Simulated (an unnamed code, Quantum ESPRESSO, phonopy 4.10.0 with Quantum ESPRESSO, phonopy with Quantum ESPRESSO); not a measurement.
# NaI (Fm-3m): converging finite-displacement phonons

Wanted: convergence of finite-displacement phonons of NaI (Fm-3m).

Calculated with Quantum ESPRESSO 7.5; DFT PBE, scalar-relativistic, plane waves, JTH PAW pseudopotentials (first level).

## (1) Starting point

The structure is cubic, space group Fm-3m (No. 225). Conventional cell: a = 6.473 Å, b = 6.473 Å, c = 6.473 Å, α = 90.00°, β = 90.00°, γ = 90.00°. Na has 6 I at 3.24 Å nearest. Nearest to I lie 6 Na at 3.24 Å. Farther neighbours and most contacts between anions are not listed.

## (2) A first look

A cheap run with smearing and empty bands tells whether the crystal has a gap, which sets the smearing width and the k meshes later on.

This step: DFT PBE, scalar-relativistic, plane waves, PAW (unnamed code).

input.yaml reads:

```yaml
crystal:
  lattice:
    - [-3.2364, 0.0, 3.2364]
    - [0.0, 3.2364, 3.2364]
    - [-3.2364, 3.2364, 0.0]
  atoms:
    - { symbol: Na, position: [0.0, 0.0, 0.0] }
    - { symbol: I, position: [0.5, 0.5, 0.5] }
kpoints:
  mp_grid: { grid: [6, 6, 6] }
hamiltonian:
  xc: pbe
scf:
  occupations: { method: gaussian, width: 0.1 }
output:
  forces: true
  stress: true
  eigenvalues: true
```

The run is started by

```bash
dft run input.yaml --threads 2 --pin off --max-ram 5120MiB --backend cpu --events-out ev --progress --plain --runs-dir out
```

Numbers of over 12 decimals in the logs are rounded to 6 here.

Output:

```text
Engine: dft, aarch64-unknown-linux-gnu
Pseudopotentials: kind: paw
Pseudopotential: Na, paw, valence charge 9, recommended cutoff 420 eV (normal), Na.paw
Pseudopotential: I, paw, valence charge 17, recommended cutoff 420 eV (normal), I.paw
Functional definition: PBE
  parameter kappa = 0.804
  parameter beta = 0.066725
  exchange = pbe_x(kappa = kappa, mu = beta*pi^2/3)
  correlation = pbe_c(beta = beta)
Crystal: 2 atoms, lattice volume = 67.798 Å³
Basis set: ecut = 420 eV, 1363 PW (Γ), exchange–correlation on 64×64×64 points (8 copies of the dense FFT grid, shifted against one another)
Bands: 17, of which v1, the nominal top of the filled ones, is band 13 counted from 1 (12 counted from 0)
Symmetry: 48 space group operations
Space group: Fm-3m (ITA 225), of the structure as read, at distance tolerance 4.1e-5 Å
k-points: 16 of 216
Non-local potential: Na, projectors of the file, l = 0: 3, l = 1: 2, l = 2: 1
[...]
E_aug_tail   = -0.000041  (compensation charges beyond the density's cutoff)
  E_ewald      = -2257.850118
  E_smearing   = -0.000000  (= −TS)
  E_closure    = 0.000000  (closes the sum)
  Σ components = -9001.882579   (vs F -9001.882579, Δ=0.00e0)
--- Forces (eV/Å), atoms counted from 1 ---
  atom   1  Na     0.00000000     0.00000000    -0.00000000
  atom   2  I     -0.00000000    -0.00000000    -0.00000000
  max |Σ_I F_I| component: 8.03e-29 eV/Å
--- Stress (GPa, compression-positive) ---
        0.419603      -0.000000      -0.000000
       -0.000000       0.419603       0.000000
       -0.000000      -0.000000       0.419603
  P = ⅓ Tr σ = 0.4196 GPa (4.196 kbar)
--- Band table (eV; the first three rows and the last of 16) ---
  k-point 0: bands = [... 9 lower, -7.9833, 3.0333, 3.0333, 3.0333, 6.6774, 10.9946, 10.9946, 10.9946]
  k-point 1: bands = [... 9 lower, -7.9097, 2.3014, 2.9583, 2.9583, 7.4883, 10.5011, 11.1837, 11.1837]
  k-point 2: bands = [... 9 lower, -7.7538, 1.2740, 2.8184, 2.8184, 8.1411, 10.7586, 10.7586, 11.0382]
  k-point 15: bands = [... 9 lower, -7.5876, 1.3665, 1.9305, 2.1475, 8.3968, 9.5482, 11.6150, 11.6744]
[key lines of the parts left out:]
SCF converged after 10 iterations
Free energy (F): -9001.882579 eV
Fermi energy:    4.856872 eV
```

Wall time 1.4 s (2 threads of Arm Neoverse N1, shared host); peak memory 0.3 GiB.

Worked out from the results:

* pressure: 0.4196 GPa
* gap on the k-mesh: 3.644 eV
* volume per atom: 33.90 Å³

A gap of 3.6 eV opens on this mesh, so the crystal is taken as an insulator; the start stands at 0.42 GPa.

## (3) Relaxing the cell, Quantum ESPRESSO PBE

A level has its own equilibrium cell, which is sought here. Plane waves with JTH PAW potentials: the basis doesn't move with the atoms and converges with the cutoff.

This step: DFT PBE, scalar-relativistic, plane waves, JTH PAW pseudopotentials (Quantum ESPRESSO 7.5).

relax.py reads:

```python
import os
import numpy as np
from ase.io import read, write
from ase.calculators.espresso import Espresso, EspressoProfile
from ase.constraints import FixSymmetry
from ase.optimize import BFGS
from ase.filters import FrechetCellFilter

def calculator(label):
    return Espresso(profile=EspressoProfile(command='mpirun -n 2 pw.x -nk 2', pseudo_dir=os.path.abspath('pseudo')), directory=label,
                    pseudopotentials={'Na': 'Na.upf', 'I': 'I.upf'}, kpts=(6, 6, 6),
                    input_data=dict(ecutwfc=88.0, ecutrho=440.0, occupations='smearing', smearing='gaussian', degauss=0.002, conv_thr=1e-10,
                                    mixing_beta=0.7, electron_maxstep=200, tprnfor=True, tstress=True))

atoms = read('POSCAR')
atoms.set_constraint(FixSymmetry(atoms, symprec=1e-3))
atoms.calc = calculator('relax')
opt = BFGS(FrechetCellFilter(atoms), trajectory='relax.traj')
if not opt.run(fmax=0.002, steps=80):
    raise RuntimeError('relaxation not converged')
print('cell', atoms.cell.cellpar().round(4), 'volume per atom', round(atoms.get_volume() / len(atoms), 4))
```

POSCAR reads:

```
Na I 
 1.0000000000000000
    -3.2364000000000002    0.0000000000000000    3.2364000000000002
     0.0000000000000000    3.2364000000000002    3.2364000000000002
    -3.2364000000000002    3.2364000000000002    0.0000000000000000
 Na  I  
   1   1
Direct
 -0.0000000000000000  0.0000000000000000 -0.0000000000000000
  0.5000000000000000  0.5000000000000000  0.4999999999999999
```

The run is started by

```bash
python relax.py
```

Output:

```text
[clock times left out]
Step          Energy          fmax
BFGS:    0    -6644.369736        0.106757
BFGS:    1    -6644.370213        0.098610
BFGS:    2    -6644.373015        0.003945
BFGS:    3    -6644.373033        0.000289
cell [ 4.6247  4.6247  4.6247 60.     60.     60.    ] volume per atom 34.9709
```

Step by step:

```
step  energy less that of the first step (eV)  volume (Å³)
   1                                   0.0000        67.80
   2                                  -0.0005        67.95
   3                                  -0.0033        69.86
   4                                  -0.0033        69.94
```

| conventional cell, symmetrised | before | after | change |
| --- | --- | --- | --- |
| a (Å) | 6.473 | 6.540 | +1.0 % |
| b (Å) | 6.473 | 6.540 | +1.0 % |
| c (Å) | 6.473 | 6.540 | +1.0 % |
| volume (Å³/atom) | 33.90 | 34.97 | +3.2 % |

Final coordinates:

```cif
data_structure
_symmetry_space_group_name_H-M 'P 1'
_symmetry_Int_Tables_number 1
_cell_length_a 4.6247
_cell_length_b 4.6247
_cell_length_c 4.6247
_cell_angle_alpha 60.000
_cell_angle_beta 60.000
_cell_angle_gamma 60.000
_cell_volume 69.94
loop_
_atom_site_label
_atom_site_type_symbol
_atom_site_fract_x
_atom_site_fract_y
_atom_site_fract_z
_atom_site_occupancy
Na1 Na 0.00000 0.00000 0.00000 1
I2 I 0.50000 0.50000 0.50000 1
```

Numbers from this step:

* volume per atom: 34.97 Å³

The cutoff is raised for this step, since the stress converges more slowly than the forces and a low one would shrink the cell.

## (4) Forces on displaced atoms, cutoff 65 Ry

At the zone centre all cells move alike, so single atoms of the unit cell are moved, by 0.02 Å along the few directions that symmetry leaves unlike.

forces.py reads:

```python
import os
import numpy as np
from ase.io import read, write
from ase.calculators.espresso import Espresso, EspressoProfile
from glob import glob

def calculator(label):
    return Espresso(profile=EspressoProfile(command='mpirun -n 2 pw.x -nk 2', pseudo_dir=os.path.abspath('pseudo')), directory=label,
                    pseudopotentials={'Na': 'Na.upf', 'I': 'I.upf'}, kpts=(6, 6, 6),
                    input_data=dict(ecutwfc=65.0, ecutrho=325.0, occupations='smearing', smearing='gaussian', degauss=0.002, conv_thr=1e-10,
                                    mixing_beta=0.7, electron_maxstep=200, tprnfor=True, tstress=False))

forces = []
for name in sorted(glob('POSCAR-*')):
    atoms = read(name, format='vasp')
    atoms.calc = calculator(name.replace('POSCAR', 'disp'))
    forces.append(atoms.get_forces())
    print(name, 'energy', round(atoms.get_potential_energy(), 6), 'eV  largest force', round(float(abs(forces[-1]).max()), 5), 'eV/A', flush=True)
np.save('forces.npy', np.array(forces))
```

POSCAR reads:

```
Na I 
 1.0000000000000000
    -3.2701582999999999    0.0000000000000000    3.2701582999999994
     0.0000000000000000    3.2701582999999990    3.2701583000000003
    -3.2701582999999999    3.2701582999999976    0.0000000000000000
 Na  I  
   1   1
Direct
 -0.0000000000000000  0.0000000000000000  0.0000000000000000
  0.5000000000000000  0.5000000000000000  0.5000000000000000
```

displace.py reads:

```python
import phonopy
from phonopy.interface.calculator import read_crystal_structure, write_supercells_with_displacements

cell, info = read_crystal_structure('POSCAR', interface_mode='vasp')
ph = phonopy.Phonopy(cell, supercell_matrix=[1, 1, 1], primitive_matrix='P')
ph.generate_displacements(distance=0.02)
write_supercells_with_displacements('vasp', ph.supercell, ph.supercells_with_displacements)
ph.save('phonopy_disp.yaml')
print(len(ph.supercells_with_displacements), 'displaced supercells of', len(ph.supercell), 'atoms')
```

The run is started by

```bash
python displace.py
python forces.py
```

Output:

```text
POSCAR-001 energy -6644.37149 eV  largest force 0.01118 eV/A
POSCAR-002 energy -6644.371501 eV  largest force 0.01084 eV/A
```

The largest force component is 0.011 eV/Å. The forces are taken at 65 Ry, well under the cutoff of the relaxation, so they carry a larger basis error.

## (5) Force constants by phonopy, cutoff 65 Ry

Forces over shifts give the constants, symmetry fills in the rest, and the drift of the forces is removed so that the acoustic modes vanish at Γ.

phonons.py reads:

```python
import numpy as np
import phonopy

ph = phonopy.load('phonopy_disp.yaml', produce_fc=False, is_nac=False)
f = np.load('forces.npy')
ph.forces = f - f.mean(axis=1, keepdims=True)
ph.produce_force_constants()
ph.symmetrize_force_constants()
ph.run_qpoints([[0, 0, 0]])
print('THz', np.round(ph.qpoints.frequencies[0], 3))
ph.set_irreps([0, 0, 0], degeneracy_tolerance=0.05)
ph.show_irreps()
```

The run is started by

```bash
python phonons.py
```

Output:

```text
THz [-0.     0.     0.     3.126  3.126  3.126]

-------------------------------
  Irreducible representations
-------------------------------
q-point: [0. 0. 0.]
Point group: m-3m
Point group at q-point: m-3m

Original rotation matrices:

     1         2         3         4         5         6
 --------  --------  --------  --------  --------  --------
  1  0  0  -1  0  0   1  1  1  -1 -1 -1   0  1  0   0 -1  0
  0  1  0   0 -1  0   0  0 -1   0  0  1   1  0  0  -1  0  0
  0  0  1   0  0 -1  -1  0  0   1  0  0  -1 -1 -1   1  1  1

     7         8         9        10        11        12
 --------  --------  --------  --------  --------  --------
  0  0 -1   0  0  1   0  0  1   0  0 -1  -1  0  0   1  0  0
  1  1  1  -1 -1 -1  -1 -1 -1   1  1  1   0 -1  0   0  1  0
  0 -1  0   0  1  0   1  0  0  -1  0  0   1  1  1  -1 -1 -1

    13        14        15        16        17        18
 --------  --------  --------  --------  --------  --------
 -1 -1 -1   1  1  1   0 -1  0   0  1  0   0  0  1   0  0 -1
  0  0  1   0  0 -1  -1  0  0   1  0  0   0  1  0   0 -1  0
  0  1  0   0 -1  0   0  0 -1   0  0  1  -1 -1 -1   1  1  1

    19        20        21        22        23        24
 --------  --------  --------  --------  --------  --------
 -1  0  0   1  0  0  -1 -1 -1   1  1  1   0 -1  0   0  1  0
  0  0 -1   0  0  1   1  0  0  -1  0  0   1  1  1  -1 -1 -1
  0 -1  0   0  1  0   0  0  1   0  0 -1  -1  0  0   1  0  0

    25        26        27        28        29        30
 --------  --------  --------  --------  --------  --------
  1  0  0  -1  0  0   1  1  1  -1 -1 -1   0  1  0   0 -1  0
 -1 -1 -1   1  1  1   0 -1  0   0  1  0   0  0  1   0  0 -1
  0  1  0   0 -1  0   0  0 -1   0  0  1   1  0  0  -1  0  0

    31        32        33        34        35        36
 --------  --------  --------  --------  --------  --------
  0  0 -1   0  0  1  -1 -1 -1   1  1  1   0 -1  0   0  1  0
[...]
37        38        39        40        41        42
 --------  --------  --------  --------  --------  --------
[...]
43        44        45        46        47        48
 --------  --------  --------  --------  --------  --------
[...]
Transformation matrix:

-0.500  0.000 -0.500
 0.000  0.500  0.500
 0.500  0.500  0.000

Rotation matrices after transformation matrix:

     E         i        C4        S4       C4^2       sgh
 --------  --------  --------  --------  --------  --------
[...]
C4        S4       C4^2       sgh       C2        sgd
 --------  --------  --------  --------  --------  --------
[...]
C4^2       sgh       C2        sgd       C3        S6
 --------  --------  --------  --------  --------  --------
[...]
C2        sgd       C3        S6        C4        S4
 --------  --------  --------  --------  --------  --------
[...]
C3        S6        C2        sgd       C3        S6
 --------  --------  --------  --------  --------  --------
[...]
C4        S4        C3        S6        C4        S4
 --------  --------  --------  --------  --------  --------
[...]
0  1  0   0 -1  0   0  0  1   0  0 -1   0  0  1   0  0 -1
  1  0  0  -1  0  0   1  0  0  -1  0  0   0 -1  0   0  1  0

    C3        S6        C2        sgd       C3        S6
 --------  --------  --------  --------  --------  --------
  0 -1  0   0  1  0  -1  0  0   1  0  0   0 -1  0   0  1  0
  0  0  1   0  0 -1   0  0  1   0  0 -1   0  0 -1   0  0  1
 -1  0  0   1  0  0   0  1  0   0 -1  0   1  0  0  -1  0  0

    C2        sgd       C3        S6        C4        S4
 --------  --------  --------  --------  --------  --------
 -1  0  0   1  0  0   0  1  0   0 -1  0   1  0  0  -1  0  0
  0  0 -1   0  0  1   0  0 -1   0  0  1   0  0 -1   0  0  1
  0 -1  0   0  1  0  -1  0  0   1  0  0   0  1  0   0 -1  0

Character table:

  1 (  -0.000): T1u
    ( 3,   0.0) ( 3, 180.0) ( 1,   0.0) ( 1, 180.0) ( 1, 180.0) ( 1,   0.0)
    ( 1,   0.0) ( 1, 180.0) ( 1, 180.0) ( 1,   0.0) ( 1, 180.0) ( 1,   0.0)
    ( 1, 180.0) ( 1,   0.0) ( 1, 180.0) ( 1,   0.0) ( 0,   0.0) ( 0,   0.0)
    ( 1, 180.0) ( 1,   0.0) ( 0,   0.0) ( 0,   0.0) ( 1,   0.0) ( 1, 180.0)
    ( 0,   0.0) ( 0,   0.0) ( 1, 180.0) ( 1,   0.0) ( 0,   0.0) ( 0,   0.0)
    ( 1,   0.0) ( 1, 180.0) ( 0,   0.0) ( 0,   0.0) ( 1,   0.0) ( 1, 180.0)
    ( 0,   0.0) ( 0,   0.0) ( 1, 180.0) ( 1,   0.0) ( 0,   0.0) ( 0,   0.0)
    ( 1, 180.0) ( 1,   0.0) ( 0,   0.0) ( 0,   0.0) ( 1,   0.0) ( 1, 180.0)

  4 (   3.126): T1u
    ( 3,   0.0) ( 3, 180.0) ( 1,   0.0) ( 1, 180.0) ( 1, 180.0) ( 1,   0.0)
    ( 1,   0.0) ( 1, 180.0) ( 1, 180.0) ( 1,   0.0) ( 1, 180.0) ( 1,   0.0)
    ( 1, 180.0) ( 1,   0.0) ( 1, 180.0) ( 1,   0.0) ( 0,   0.0) ( 0,   0.0)
    ( 1, 180.0) ( 1,   0.0) ( 0,   0.0) ( 0,   0.0) ( 1,   0.0) ( 1, 180.0)
    ( 0,   0.0) ( 0,   0.0) ( 1, 180.0) ( 1,   0.0) ( 0,   0.0) ( 0,   0.0)
    ( 1,   0.0) ( 1, 180.0) ( 0,   0.0) ( 0,   0.0) ( 1,   0.0) ( 1, 180.0)
    ( 0,   0.0) ( 0,   0.0) ( 1, 180.0) ( 1,   0.0) ( 0,   0.0) ( 0,   0.0)
    ( 1, 180.0) ( 1,   0.0) ( 0,   0.0) ( 0,   0.0) ( 1,   0.0) ( 1, 180.0)
```

Numbers from this step:

```yaml
highest_optical_zone_centre_mode_no_lo_to_term: 104.3 cm⁻¹
lowest_optical_zone_centre_mode: 104.3 cm⁻¹
```

No LO-TO term; unit eigenvectors of the mass-weighted matrix. The modes at Γ (shares of kinetic energy by element, %):

| mode | frequency (cm⁻¹) | symmetry | Na % | I % |
| --- | --- | --- | --- | --- |
| 1 | 0.0 | T1u | 15 | 85 |
| 2 | 0.0 | T1u | 15 | 85 |
| 3 | 0.0 | T1u | 15 | 85 |
| 4 | 104.3 | T1u | 85 | 15 |
| 5 | 104.3 | T1u | 85 | 15 |
| 6 | 104.3 | T1u | 85 | 15 |

Displacements in mode 6 (104.3 cm⁻¹), the largest set to 1:
```
Na1  0.00  1.00  0.00
I2   0.00 -0.18  0.00
```

The lowest optical mode at Γ lies at 104 cm⁻¹.

## (6) Displaced cells, cutoff 20 Ry

The cutoff sets the plane-wave basis or, with atomic orbitals, the real-space grid on which the energy ripples as atoms move; second derivatives magnify both errors, so it is scanned.

Edit forces.py of step 4 so:

```diff
@@ -9,3 +9,3 @@
                     pseudopotentials={'Na': 'Na.upf', 'I': 'I.upf'}, kpts=(6, 6, 6),
-                    input_data=dict(ecutwfc=65.0, ecutrho=325.0, occupations='smearing', smearing='gaussian', degauss=0.002, conv_thr=1e-10,
+                    input_data=dict(ecutwfc=20.0, ecutrho=100.0, occupations='smearing', smearing='gaussian', degauss=0.002, conv_thr=1e-10,
                                     mixing_beta=0.7, electron_maxstep=200, tprnfor=True, tstress=False))
```

POSCAR is that of step 4.

displace.py is that of step 4.

The run is started by

```bash
python displace.py
python forces.py
```

Output:

```text
POSCAR-001 energy -6637.430944 eV  largest force 0.01794 eV/A
POSCAR-002 energy -6637.431238 eV  largest force 0.00856 eV/A
```

The largest force components lie between 0.0086 and 0.018 eV/Å. Moving one of two atoms equals moving the other the opposite way, so to first order the two forces should match; they don't, which points to a grid ripple or an electronic state that jumps, and the modes from them can't be trusted.

## (7) From forces to phonons, cutoff 20 Ry

phonons.py is that of step 5.

The run is started by

```bash
python phonons.py
```

Output:

```text
THz [0.   0.   0.   3.43 3.43 3.43]

-------------------------------
  Irreducible representations
-------------------------------
q-point: [0. 0. 0.]
Point group: m-3m
Point group at q-point: m-3m

Original rotation matrices:

     1         2         3         4         5         6
 --------  --------  --------  --------  --------  --------
  1  0  0  -1  0  0   1  1  1  -1 -1 -1   0  1  0   0 -1  0
  0  1  0   0 -1  0   0  0 -1   0  0  1   1  0  0  -1  0  0
  0  0  1   0  0 -1  -1  0  0   1  0  0  -1 -1 -1   1  1  1

     7         8         9        10        11        12
 --------  --------  --------  --------  --------  --------
[...]
13        14        15        16        17        18
 --------  --------  --------  --------  --------  --------
[...]
37        38        39        40        41        42
[...]
43        44        45        46        47        48
[...]
Transformation matrix:

-0.500  0.000 -0.500
 0.000  0.500  0.500
 0.500  0.500  0.000

Rotation matrices after transformation matrix:

[...]
C4        S4       C4^2       sgh       C2        sgd
[...]
C4^2       sgh       C2        sgd       C3        S6
[...]
C2        sgd       C3        S6        C4        S4
[...]
C3        S6        C2        sgd       C3        S6
[...]
C4        S4        C3        S6        C4        S4
[...]
C3        S6        C2        sgd       C3        S6
 --------  --------  --------  --------  --------  --------
[...]
C2        sgd       C3        S6        C4        S4
 --------  --------  --------  --------  --------  --------
[...]
0  0 -1   0  0  1   0  0 -1   0  0  1   0  0 -1   0  0  1
  0 -1  0   0  1  0  -1  0  0   1  0  0   0  1  0   0 -1  0

Character table:

  1 (  -0.000): T1u
    ( 3,   0.0) ( 3, 180.0) ( 1,   0.0) ( 1, 180.0) ( 1, 180.0) ( 1,   0.0)
    ( 1,   0.0) ( 1, 180.0) ( 1, 180.0) ( 1,   0.0) ( 1, 180.0) ( 1,   0.0)
    ( 1, 180.0) ( 1,   0.0) ( 1, 180.0) ( 1,   0.0) ( 0,   0.0) ( 0,   0.0)
[...]
4 (   3.430): T1u
[...]
( 0,   0.0) ( 0,   0.0) ( 1, 180.0) ( 1,   0.0) ( 0,   0.0) ( 0,   0.0)
    ( 1, 180.0) ( 1,   0.0) ( 0,   0.0) ( 0,   0.0) ( 1,   0.0) ( 1, 180.0)
```

The highest optical mode goes from 104 cm⁻¹ in the first run to 114 cm⁻¹ in the same cell.

## (8) Side by side: Quantum ESPRESSO PBE JTH PAW 65 (own cell) and Quantum ESPRESSO PBE JTH PAW 20

Both runs label their modes, so like is set beside like.

Numbers from this step:

```yaml
root_mean_square_difference: 10.1 cm⁻¹
largest_difference: 10.1 cm⁻¹
```

Optical modes, paired by symmetry label. Frequencies side by side, by row:

```
q (reciprocal lattice)  mode  Quantum ESPRESSO PBE JTH PAW 65 (own cell) (cm⁻¹)  Quantum ESPRESSO PBE JTH PAW 20 (cm⁻¹)
                 0 0 0     4                                              104.3                                   114.4
                 0 0 0     5                                              104.3                                   114.4
                 0 0 0     6                                              104.3                                   114.4
```

The largest difference on the solved modes is 10.1 cm⁻¹, 9.7 % of the first level's highest frequency, on a mode that goes from 104 to 114 cm⁻¹.

## (9) Forces on displaced atoms, cutoff 30 Ry

Edit forces.py of step 6 so:

```diff
@@ -9,3 +9,3 @@
                     pseudopotentials={'Na': 'Na.upf', 'I': 'I.upf'}, kpts=(6, 6, 6),
-                    input_data=dict(ecutwfc=20.0, ecutrho=100.0, occupations='smearing', smearing='gaussian', degauss=0.002, conv_thr=1e-10,
+                    input_data=dict(ecutwfc=30.0, ecutrho=150.0, occupations='smearing', smearing='gaussian', degauss=0.002, conv_thr=1e-10,
                                     mixing_beta=0.7, electron_maxstep=200, tprnfor=True, tstress=False))
```

POSCAR is that of step 6.

displace.py is that of step 6.

The run is started by

```bash
python displace.py
python forces.py
```

Output:

```text
POSCAR-001 energy -6644.06841 eV  largest force 0.00942 eV/A
POSCAR-002 energy -6644.068393 eV  largest force 0.00991 eV/A
```

The largest force components lie between 0.0094 and 0.0099 eV/Å.

(Part 1 of 2 ends here.)

[Host names and launcher messages were left out of these logs when they were recorded.]

[Logs are printed without paths, hosts, clocks, repeated set-up lines and the standing remarks that a program may print on its own settings, such as how far it seeks lower states.]

[Hosts, paths, dates, database ids (printed as entryN), source tags and the programs' standing remarks are cut or masked in the printed files.]
